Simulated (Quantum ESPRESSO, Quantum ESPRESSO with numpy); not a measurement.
# TiO2 (Anatase): band edges, effective masses and transport, part 7 of 7

Wanted: the gap, valleys, effective masses and constant-relaxation-time transport of TiO2 (Anatase).

Quantum ESPRESSO 7.5; DFT PBEsol, scalar-relativistic, plane waves, GBRV ultrasoft pseudopotentials.

So far. Step 4 (Ground state): At this level the gap is 2.14 eV on the k-mesh of the self-consistent run, which can miss the band edges. Step 6 (Bands along a path): The path shows an indirect gap of 2.10 eV (valence top between Γ and X, conduction bottom at Γ). The least direct gap is 2.44 eV. The relaxed cell has a = 3.772, c = 9.551 Å (conventional setting).

## 9. Effective masses

Central differences along 13 directions give the curvature at each extremum. Two step lengths are used, which the caption names.

The input, bands.in:

```
&CONTROL
  verbosity = 'high'
  calculation = 'bands'
  prefix      = 'x'
  outdir      = './tmp'
  pseudo_dir  = './pseudo'
/
&SYSTEM
  nbnd = 36
  ibrav       = 0
  nat         = 6
  ntyp        = 2
  ecutwfc     = 45.0
  ecutrho     = 270.0
  occupations = 'fixed'
/
&ELECTRONS
  diago_full_acc = .true.
  diago_thr_init = 1.0d-9
  conv_thr         = 1.0d-12
  mixing_beta      = 0.7
  electron_maxstep = 100
/
ATOMIC_SPECIES
 Ti     47.8670  Ti.upf
 O      15.9990  O.upf
CELL_PARAMETERS angstrom
    -1.886149862    1.886149862    4.775344986
     1.886149862   -1.886149862    4.775344986
     1.886149862    1.886149862   -4.775344986
ATOMIC_POSITIONS crystal
 Ti     0.000000000   0.000000000   0.000000000
 Ti     0.750000000   0.250000000   0.500000000
 O      0.207620695   0.207620695   0.000000000
 O      0.957620695   0.457620695   0.500000000
 O      0.542379305   0.042379305   0.500000000
 O      0.792379305   0.792379305   0.000000000
K_POINTS crystal
 159
   0.000000000  0.000000000  0.000000000 1
  -0.002401521  0.002401521  0.002401521 1
   0.002401521 -0.002401521  0.002401521 1
   0.006080158  0.006080158 -0.006080158 1
   0.000000000  0.000000000  0.003396263 1
  -0.003396263  0.003396263  0.000000000 1
   0.002601190  0.005997453 -0.002601190 1
  -0.005997453 -0.002601190  0.005997453 1
      [... 151 more points cut here ...]
```

Launch:

```console
OMP_NUM_THREADS=1 mpirun -n 4 pw.x -nk 4 -in bands.in > bands.out
```

Output:

```text
[banner, memory and clock lines left out]
Program PWSCF v.7.5

     Atomic positions and unit cell read from directory:
     ./tmp/x.save/

     Message from routine setup:
     using ibrav=0 with symmetry is DISCOURAGED, use correct ibrav instead

     G-vector sticks info

     bravais-lattice index     =            0
     lattice parameter (alat)  =      10.3365  a.u.
     unit-cell volume          =     458.5785 (a.u.)^3
     number of atoms/cell      =            6
     number of atomic types    =            2
     number of electrons       =        48.00
     number of Kohn-Sham states=           36
     kinetic-energy cutoff     =      45.0000  Ry
     charge density cutoff     =     270.0000  Ry
     Exchange-correlation= SLA  PW   PSX  PSC
                           (   1   4  10   8   0   0   0)

     celldm(1)=  10.336481  celldm(2)=   0.000000  celldm(3)=   0.000000
     celldm(4)=   0.000000  celldm(5)=   0.000000  celldm(6)=   0.000000

     crystal axes: (cart. coord. in units of alat)
               a(1) = (  -0.344828   0.344828   0.873033 )
               a(2) = (   0.344828  -0.344828   0.873033 )
               a(3) = (   0.344828   0.344828  -0.873033 )

     reciprocal axes: (cart. coord. in units 2 pi/alat)
               b(1) = (  0.000000  1.449999  0.572716 )
               b(2) = (  1.449999  0.000000  0.572716 )
               b(3) = (  1.449999  1.449999  0.000000 )

     PseudoPot. # 1 for Ti read from file:
     ./pseudo/Ti.upf
     Pseudo is Ultrasoft + core correction, Zval = 12.0
     Using radial grid of  851 points,  6 beta functions with:
                l(1) =   0
                l(2) =   0
                l(3) =   1
                l(4) =   1
                l(5) =   2
                l(6) =   2
     Q(r) pseudized with  6 coefficients,  rinner =    1.000   1.000   1.000
                                                       1.000   1.000

     PseudoPot. # 2 for O  read from file:
     ./pseudo/O.upf
     Pseudo is Ultrasoft + core correction, Zval =  6.0
     Using radial grid of  737 points,  5 beta functions with:
                l(1) =   0
                l(2) =   0
                l(3) =   1
                l(4) =   1
                l(5) =   2
     Q(r) pseudized with  8 coefficients,  rinner =    0.900   0.900   0.900
                                                       0.900   0.900

     atomic species   valence    mass     pseudopotential
     Ti               12.00    47.86700     Ti( 1.00)
     O                 6.00    15.99900     O ( 1.00)

     16 Sym. Ops., with inversion, found ( 8 have fractional translation)

   Cartesian axes

     site n.     atom                  positions (alat units)
         1        Ti     tau(   1) = (   0.0000000   0.0000000   0.0000000  )
         2        Ti     tau(   2) = (   0.0000000   0.3448279   0.4365167  )
         3        O      tau(   3) = (   0.0000000  -0.0000000   0.3625196  )
         4        O      tau(   4) = (   0.0000000   0.3448279   0.7990364  )
         5        O      tau(   5) = (   0.0000000   0.3448279   0.0739971  )
         6        O      tau(   6) = (   0.0000000  -0.0000000   1.3835474  )

   Crystallographic axes

     site n.     atom                  positions (cryst. coord.)
         1        Ti     tau(   1) = (  0.0000000  0.0000000  0.0000000  )
         2        Ti     tau(   2) = (  0.7500000  0.2500000  0.5000000  )
         3        O      tau(   3) = (  0.2076207  0.2076207 -0.0000000  )
         4        O      tau(   4) = (  0.9576207  0.4576207  0.5000000  )
         5        O      tau(   5) = (  0.5423793  0.0423793  0.5000000  )
         6        O      tau(   6) = (  0.7923793  0.7923793  0.0000000  )

     number of k points=   159
                       cart. coord. in units 2pi/alat
        k(    1) = (   0.0000000   0.0000000   0.0000000), wk =   0.0125786
        k(    2) = (   0.0069644   0.0000000  -0.0000000), wk =   0.0125786
        k(    3) = (   0.0000000   0.0069644   0.0000000), wk =   0.0125786
        k(    4) = (  -0.0000000  -0.0000000   0.0069644), wk =   0.0125786
        k(    5) = (   0.0049246   0.0049246   0.0000000), wk =   0.0125786
        k(    6) = (   0.0049246  -0.0049246   0.0000000), wk =   0.0125786
        [...]

                       cryst. coord.
        k(    1) = (   0.0000000   0.0000000   0.0000000), wk =   0.0125786
        k(    2) = (  -0.0024015   0.0024015   0.0024015), wk =   0.0125786
        k(    3) = (   0.0024015  -0.0024015   0.0024015), wk =   0.0125786
        k(    4) = (   0.0060802   0.0060802  -0.0060802), wk =   0.0125786
        k(    5) = (  -0.0000000   0.0000000   0.0033963), wk =   0.0125786
        k(    6) = (  -0.0033963   0.0033963   0.0000000), wk =   0.0125786
        [...]

     Dense  grid:    34327 G-vectors     FFT dimensions: (  60,  60,  60)

     Smooth grid:    18683 G-vectors     FFT dimensions: (  48,  48,  48)

     Dynamical RAM for                 wfc:       1.28 MB

     Dynamical RAM for     wfc (w. buffer):       1.28 MB

     Dynamical RAM for           str. fact:       1.05 MB

     Dynamical RAM for           local pot:       0.00 MB

     Dynamical RAM for          nlocal pot:       3.14 MB

     Dynamical RAM for                qrad:       2.64 MB

     Dynamical RAM for          rho,v,vnew:       6.52 MB

     Dynamical RAM for           G-vectors:       2.11 MB

     Dynamical RAM for          h,s,v(r/c):       0.24 MB

     Dynamical RAM for          <psi|beta>:       0.05 MB

     Dynamical RAM for                 psi:       2.57 MB

     Dynamical RAM for                hpsi:       2.57 MB

     Dynamical RAM for                spsi:       2.57 MB

     Dynamical RAM for      wfcinit/wfcrot:       2.60 MB

     Dynamical RAM for           addusdens:      25.27 MB

     Check: negative core charge=   -0.000006

     The potential is recalculated from file :
     ./tmp/x.save/charge-density

     negative rho (up, down):  2.157E-03 0.000E+00
     Starting wfcs are   36 randomized atomic wfcs

     Band Structure Calculation
     Davidson diagonalization with overlap

     Computing kpt #:     1  of    40 on this pool

     Computing kpt #:     2  of    40 on this pool

     Computing kpt #:     3  of    40 on this pool

     Computing kpt #:     4  of    40 on this pool

     Computing kpt #:     5  of    40 on this pool

     Computing kpt #:     6  of    40 on this pool

     Computing kpt #:     7  of    40 on this pool

     Computing kpt #:     8  of    40 on this pool

     Computing kpt #:     9  of    40 on this pool

     Computing kpt #:    10  of    40 on this pool

     Computing kpt #:    11  of    40 on this pool

     Computing kpt #:    12  of    40 on this pool

     Computing kpt #:    13  of    40 on this pool

     Computing kpt #:    14  of    40 on this pool

     Computing kpt #:    15  of    40 on this pool

     Computing kpt #:    16  of    40 on this pool

[...]
Computing kpt #:    33  of    40 on this pool

     Computing kpt #:    34  of    40 on this pool

     Computing kpt #:    35  of    40 on this pool

     Computing kpt #:    36  of    40 on this pool

     Computing kpt #:    37  of    40 on this pool

     Computing kpt #:    38  of    40 on this pool

     Computing kpt #:    39  of    40 on this pool

     Computing kpt #:    40  of    40 on this pool

     ethr =  1.00E-09,  avg # of iterations = 20.1

     End of band structure calculation

          k = 0.0000 0.0000 0.0000 (  2339 PWs)   bands (ev):

   -48.8190 -48.7557 -25.4263 -25.1805 -25.1805 -25.1066 -25.1066 -25.0138
   -10.3313  -9.2764  -9.1338  -8.7836   3.2437   3.3728   3.3728   3.7478
     5.1387   5.1387   5.2129   6.4618   6.4695   6.4695   6.7705   6.7705
     9.3507  10.1015  11.2925  11.2925  11.3150  11.3150  12.4188  12.6418
    12.6936  13.5838  14.7286  19.1217

          k = 0.0070 0.0000-0.0000 (  2343 PWs)   bands (ev):

   -48.8190 -48.7557 -25.4263 -25.1805 -25.1805 -25.1067 -25.1066 -25.0138
   -10.3312  -9.2764  -9.1337  -8.7835   3.2436   3.3724   3.3729   3.7478
     5.1386   5.1386   5.2131   6.4618   6.4689   6.4695   6.7700   6.7705
     9.3513  10.1016  11.2916  11.2925  11.3144  11.3151  12.4197  12.6419
    12.6944  13.5840  14.7291  19.1218

          k = 0.0000 0.0070 0.0000 (  2343 PWs)   bands (ev):

   -48.8190 -48.7557 -25.4263 -25.1805 -25.1805 -25.1067 -25.1066 -25.0138
   -10.3312  -9.2764  -9.1337  -8.7835   3.2436   3.3724   3.3729   3.7478
     5.1386   5.1386   5.2131   6.4618   6.4689   6.4695   6.7700   6.7705
     9.3513  10.1016  11.2916  11.2925  11.3144  11.3151  12.4197  12.6419
    12.6944  13.5840  14.7291  19.1218

          k =-0.0000-0.0000 0.0070 (  2343 PWs)   bands (ev):

   -48.8190 -48.7557 -25.4263 -25.1805 -25.1805 -25.1066 -25.1066 -25.0138
   -10.3312  -9.2764  -9.1339  -8.7836   3.2438   3.3729   3.3729   3.7476
     5.1387   5.1387   5.2133   6.4615   6.4691   6.4691   6.7708   6.7708
     9.3507  10.1014  11.2913  11.2913  11.3163  11.3163  12.4186  12.6419
    12.6935  13.5842  14.7286  19.1204

     [... levels at further points cut ...]
          k =-1.4098-1.4902-0.6129 (  2334 PWs)   bands (ev):

   -48.7909 -48.7840 -25.2489 -25.2138 -25.2034 -25.1933 -25.0821 -25.0821
    -9.7882  -9.6590  -9.0804  -9.0299   3.4099   3.4209   3.5312   3.5323
     5.1323   5.1403   5.8851   5.9096   5.9635   5.9717   7.1007   7.1038
     9.6966   9.7758  11.0412  11.0420  11.5182  11.5183  12.3285  12.4054
    13.1156  13.2771  16.4189  16.8846

     XML data file, pseudopotentials, collected wavefunctions
```

Run time: 57 s. Hardware: 4 MPI ranks of Arm Neoverse V1, shared host; peak memory 0.08 GiB; 3.8 min of CPU time.

This step gave:

| Property | Result |
| --- | --- |
| gap | 2.101 eV |
| least direct gap at the extrema | 2.580 eV |

Principal masses from central differences at 0.008 and 0.03 1/Å; none where several bands meet, where no mass tensor could be fitted or where the gap at the point is too small for a parabola; 0.04 and 0.08 1/Å away from Γ, extrapolated to zero step, since the plane-wave count jumps with k. Band extrema:

```tsv
band	point	k1	k2	k3	valleys in the zone	degeneracy	E - E_VBM (eV)	direct gap there (eV)	m1 (m_e)	m2 (m_e)	m3 (m_e)	DOS mass of one valley (m_e)	conductivity mass (m_e)	non-parabolicity (1/eV)
conduction	Γ	0	0	0	1	1	2.101	2.58	0.394	0.394	3.86	0.843	0.563	-
valence	Γ-X 0.87	0	0	0.4362	4	1	0	3.233	0.899	1.71	2.24	1.51	1.4	-
valence	M	0.5	0.5	-0.5	1	2	-0.1185	2.581	-	-	-	-	-	-
```

Cartesian directions of the cell. Directional masses, by row:

```tsv
band	point	branch from the edge	offset from the edge (eV)	m along 100 (m_e)	m along 010 (m_e)	m along 001 (m_e)	m along 110 (m_e)	m along 101 (m_e)	m along 011 (m_e)	m along 111 (m_e)
conduction	Γ	1	0	0.395	0.395	3.86	0.393	0.715	0.715	0.563
valence	Γ-X 0.87	1	0	1.94	1.94	0.899	1.71	1.23	1.23	1.31
valence	M	1	0	0.64	0.64	3.46	0.602	1.08	1.08	0.845
valence	M	2	0	0.568	0.568	3.46	0.602	0.976	0.976	0.816
```

Band alignment, in eV, zero at the valence-band maximum:

```tsv
	energy (eV)
conduction Γ	2.10
valence Γ-X 0.87	0.00
valence M	-0.12
valence M	-0.12
```

The refined gap is 2.101 eV, 43 meV under the value on the ground-state mesh, which misses an extremum.

## 10. Boltzmann transport at constant relaxation time

Boltzmann transport with one relaxation time: doping only moves the chemical potential, and τ drops out of the Seebeck and Hall coefficients.

This step: DFT PBEsol, scalar-relativistic, plane waves, GBRV ultrasoft pseudopotentials (Quantum ESPRESSO with numpy post-processing).

This step gave:

```yaml
hole_density_of_states_mass_at_300_k: 4 m_e, all valleys
electron_density_of_states_mass_at_300_k: 0.88 m_e, all valleys; rough where light
gap_used: 2.101 eV
```

Rigid bands, constant relaxation time; rows that the mesh does not resolve are left out; y agrees with x. Transport, by row, the first 40 of 48 rows:

```tsv
T (K)	doping (cm^-3, + holes)	mu - E_VBM (eV)	S x (uV/K)	S z (uV/K)	sigma/tau x (1/(Ω m s))	sigma/tau z (1/(Ω m s))	kappa_e/tau x (W/(m K s))	kappa_e/tau z (W/(m K s))	S² sigma/tau x (W/(m K² s))	S² sigma/tau z (W/(m K² s))	R_H, B along z (cm³/C)	Lorenz number (1e-8 V²/K²)	conductivity mass (m_e)	minority/majority carriers	mean S with tau ~ 1/DOS (uV/K)
300	-1.00e21	2.451	-28.4	-4.1	4.81e19	4.09e18	3.44e14	2.71e13	3.88e10	70300000	-0.0063	2.38	0.844	1.30e-42	0.2
300	-3.00e20	2.272	-60.2	-56.9	1.77e19	1.80e18	1.21e14	1.22e13	6.40e10	5.84e9	-0.0209	2.28	0.683	4.50e-39	-32.1
300	-1.00e20	2.181	-112.2	-111.1	6.30e18	6.59e17	3.98e13	4.07e12	7.93e10	8.13e9	-0.0624	2.1	0.638	4.60e-37	-76.3
300	-3.00e19	2.123	-194	-193.6	1.95e18	2.04e17	1.14e13	1.18e12	7.33e10	7.64e9	-0.208	1.94	0.619	1.40e-35	-150.5
300	-1.00e19	2.087	-281.2	-280.9	6.55e17	6.86e16	3.70e12	3.83e11	5.18e10	5.41e9	-0.624	1.88	0.613	1.80e-34	-233.9
300	-3.00e18	2.052	-382.2	-382	1.97e17	2.06e16	1.10e12	1.14e11	2.88e10	3.01e9	-2.08	1.85	0.611	2.20e-33	-333.3
300	-1.00e18	2.023	-476	-475.8	6.58e16	6.89e15	3.65e11	3.78e10	1.49e10	1.56e9	-6.25	1.85	0.61	2.10e-32	-426.7
300	-1.00e17	1.963	-674.1	-673.9	6.59e15	6.89e14	3.64e10	3.78e9	2.99e9	3.13e8	-62.5	1.84	0.61	2.10e-30	-624.5
300	1.00e17	0.1966	871.2	864	1.40e15	2.53e15	8.98e9	1.26e10	1.06e9	1.89e9	59.3	1.91	1.59	2.10e-30	805.9
300	1.00e18	0.137	672.9	665.6	1.40e16	2.53e16	8.98e10	1.26e11	6.34e9	1.12e10	5.93	1.91	1.59	2.10e-32	607.5
300	3.00e18	0.1085	578.3	571	4.20e16	7.58e16	2.70e11	3.79e11	1.40e10	2.47e10	1.98	1.92	1.59	2.30e-33	513
300	1.00e19	0.0771	475	467.6	1.40e17	2.52e17	9.00e11	1.26e12	3.15e10	5.51e10	0.593	1.92	1.59	2.10e-34	409.6
300	3.00e19	0.0479	381.7	373.9	4.18e17	7.54e17	2.71e12	3.79e12	6.08e10	1.05e11	0.198	1.93	1.6	2.20e-35	316.2
300	1.00e20	0.0139	282.5	273.2	1.37e18	2.48e18	9.12e12	1.26e13	1.10e11	1.85e11	0.06	1.97	1.62	1.80e-36	216.7
300	3.00e20	-0.0222	200.8	186.7	3.97e18	7.16e18	2.78e13	3.72e13	1.60e11	2.50e11	0.0203	2.05	1.68	1.50e-37	134.1
300	1.00e21	-0.0764	133.8	104	1.25e19	2.12e19	9.39e13	1.14e14	2.25e11	2.30e11	0.00624	2.17	1.83	5.40e-39	65.6
600	-1.00e21	2.439	-56.9	-28.9	4.62e19	3.77e18	6.20e14	4.62e13	1.50e11	3.14e9	-0.00636	2.23	0.879	2.20e-21	-8.9
600	-3.00e20	2.257	-111.8	-101.7	1.69e19	1.68e18	2.08e14	1.82e13	2.11e11	1.74e10	-0.021	2.04	0.714	2.50e-19	-65.7
600	-1.00e20	2.153	-184.9	-178.7	5.99e18	6.12e17	6.88e13	6.35e12	2.05e11	1.96e10	-0.0629	1.91	0.671	5.60e-18	-135.4
600	-3.00e19	2.072	-279.5	-274.6	1.84e18	1.89e17	2.03e13	1.91e12	1.44e11	1.43e10	-0.209	1.84	0.656	8.90e-17	-227.4
600	-1.00e19	2.01	-371.4	-366.8	6.17e17	6.37e16	6.74e12	6.35e11	8.51e10	8.57e9	-0.628	1.81	0.651	8.90e-16	-318.3
600	-3.00e18	1.946	-474.2	-469.7	1.86e17	1.92e16	2.02e12	1.90e11	4.17e10	4.23e9	-2.09	1.8	0.65	1.00e-14	-420.6
600	-1.00e18	1.888	-568.5	-564.1	6.19e16	6.39e15	6.72e11	6.34e10	2.00e10	2.03e9	-6.28	1.8	0.649	9.40e-14	-514.9
600	-1.00e17	1.769	-766.8	-762.4	6.19e15	6.39e14	6.71e10	6.34e9	3.64e9	3.72e8	-62.8	1.8	0.649	9.40e-12	-713.1
600	1.00e17	0.4563	1004	947.1	1.31e15	1.85e15	1.82e10	1.36e10	1.32e9	1.66e9	61.5	1.86	1.89	9.40e-12	904.5
600	1.00e18	0.3373	805.3	748.7	1.31e16	1.85e16	1.82e11	1.36e11	8.50e9	1.04e10	6.15	1.86	1.89	9.40e-14	706.1
600	3.00e18	0.2804	710.6	654	3.93e16	5.56e16	5.46e11	4.09e11	1.99e10	2.38e10	2.05	1.86	1.89	1.00e-14	611.5
600	1.00e19	0.218	607.1	550.3	1.31e17	1.85e17	1.82e12	1.36e12	4.83e10	5.60e10	0.615	1.86	1.89	9.40e-16	507.9
600	3.00e19	0.1608	512.9	455.9	3.93e17	5.53e17	5.46e12	4.08e12	1.03e11	1.15e11	0.205	1.87	1.89	1.00e-16	413.7
600	1.00e20	0.097	410.9	352.9	1.31e18	1.82e18	1.81e13	1.35e13	2.21e11	2.27e11	0.0616	1.87	1.9	9.00e-18	311.6
600	3.00e20	0.0359	320.8	260.3	3.90e18	5.30e18	5.40e13	3.98e13	4.02e11	3.59e11	0.0206	1.88	1.93	9.20e-19	221.7
600	1.00e21	-0.0403	230.3	162.8	1.30e19	1.59e19	1.75e14	1.25e14	6.87e11	4.22e11	0.0062	1.89	2.02	6.40e-20	132.9
900	-1.00e21	2.417	-85	-55.7	4.33e19	3.42e18	8.09e14	5.92e13	3.13e11	1.06e10	-0.00653	2.07	0.939	4.30e-14	-22.7
900	-3.00e20	2.228	-153.5	-134.7	1.57e19	1.48e18	2.69e14	2.07e13	3.71e11	2.69e10	-0.0215	1.89	0.77	1.60e-12	-95.5
900	-1.00e20	2.107	-234.8	-220.2	5.56e18	5.44e17	9.07e13	7.23e12	3.06e11	2.64e10	-0.064	1.8	0.725	2.30e-11	-176.4
900	-3.00e19	1.999	-333.2	-320.1	1.70e18	1.69e17	2.72e13	2.20e12	1.89e11	1.73e10	-0.213	1.76	0.709	3.10e-10	-274.3
900	-1.00e19	1.91	-426.3	-413.7	5.72e17	5.67e16	9.05e12	7.35e11	1.04e11	9.71e9	-0.638	1.74	0.705	2.90e-9	-367.1
900	-3.00e18	1.815	-529.5	-517	1.72e17	1.71e16	2.72e12	2.21e11	4.82e10	4.56e9	-2.13	1.74	0.703	3.30e-8	-470.2
900	-1.00e18	1.73	-624	-611.6	5.73e16	5.70e15	9.05e11	7.36e10	2.23e10	2.13e9	-6.38	1.74	0.703	3.00e-7	-564.7
900	-1.00e17	1.551	-822.4	-809.7	5.73e15	5.70e14	9.08e10	7.62e9	3.88e9	3.74e8	-63.8	1.75	0.702	3.00e-5	-763
```

Mean of the diagonal. Table of Seebeck coefficient by p-type doping:

```tsv
p-type doping (cm^-3)	300 K (μV/K)	600 K (μV/K)	900 K (μV/K)
1.0e17	869	985	1043
1.0e18	670	786	845
3.0e18	576	692	750
1.0e19	473	588	647
3.0e19	379	494	552
1.0e20	279	392	449
3.0e20	196	301	356
1.0e21	124	208	256
```

The density of states has structure finer than the step of the table below, so its rows give means over 0.2 eV, whole bins alone (the curve runs from -1.5 to 3.6 eV). Peaks (eV: height): -1.02: 7.36, -0.84: 8.68, -0.70: 8.93, 3.24: 11.9.

Table of density of states by energy, zero at the valence-band maximum; means over each step:

```tsv
energy (eV)	density of states (states/eV/cell)
-1.4	4.22
-1.2	3.86
-1.0	5.78
-0.8	6.73
-0.6	6.80
-0.4	4.82
-0.2	3.34
0.0	0.430
0.2	0
0.4	0
0.6	0
0.8	0
1.0	0
1.2	0
1.4	0
1.6	0
1.8	0
2.0	5.0e-4
2.2	0.124
2.4	0.306
2.6	0.625
2.8	1.42
3.0	4.34
3.2	8.51
3.4	6.26
```

Settings: bands on 12×12×12 points, 1020 star functions (5 a point), sums on 77×77×99; no shift of the gap.

The thermal density-of-states mass of electrons, 0.88 mₑ, agrees with 0.84 mₑ from the curvature and the valley count.

## 11. Outcome

```
gap                                                      : 2.101 eV, indirect
valence-band maximum                                     : Γ–X at 0.87
conduction-band minimum                                  : Γ
electron masses (mₑ)                                     : 0.394, 0.394, 3.86
hole masses (mₑ)                                         : 0.899, 1.71, 2.24
hole valleys                                             : 4
Seebeck coefficient at 300 K, n-type 1e19 cm⁻³ (x, y, z) : -281, -281, -281 µV/K
Seebeck coefficient at 300 K, p-type 1e19 cm⁻³ (x, y, z) : 475, 475, 468 µV/K
```

**Reading.** TiO2 (Anatase) has an indirect gap of 2.10 eV at this level, from Γ–X at 0.87 to Γ, with conductivity masses of 0.56 mₑ (from the curvature) for electrons and 1.4 mₑ for holes. The conduction valley is strongly anisotropic: its heaviest mass is 9.8 times its lightest. At 1e20 cm⁻³ and 300 K the power factor over τ is larger for holes, by a factor of 2.4; equal relaxation times are assumed, which favours heavy bands. Between 1e17 and 1e18 cm⁻³ the Seebeck coefficient of holes falls by 198 µV/K, the (k/e) ln 10 = 198 µV/K a decade of a non-degenerate gas. Semilocal functionals usually give gaps that are too small, and light masses that are too light along with them.

Calculation against experiment:

| quantity | measured | PBEsol GBRV ultrasoft, Quantum ESPRESSO |
| --- | --- | --- |
| lattice constant a (Å) | 3.782 | 3.772 (-0.3 %) |
| lattice constant c (Å) | 9.502 | 9.551 (+0.5 %) |
| band gap (least gap) (eV) | 3.22 | 2.10 (-1.12 eV) |

Measured values from pmc:7952686 (2021) and pmc:7353264 (2020).

Verdict: The lattice constant a is off by -0.3 %: good agreement. The lattice constant c is off by +0.5 %: good agreement. The band gap is off by -1.12 eV: a clear miss. Local and semilocal functionals usually give gaps below the measured ones. An optical gap can lie under the band gap by the exciton's binding. Zero-point and thermal motion shift the measured gap. The grades are ours: good and fair within 0.7 and 1.5 % for the lattice constant a and 0.8 and 2 % for the lattice constant c. Zero-point motion and thermal expansion are not in the computed lattice constants.

[Launcher and loader lines and one remark on files are left out of these logs.]

[Logs are printed without paths, hosts, clocks, repeated set-up lines and the standing remarks that a program may print on its own settings, such as how far it seeks lower states.]

[Hosts, paths, dates, database ids (printed as entryN), source tags and the programs' standing remarks are cut or masked in the printed files.]
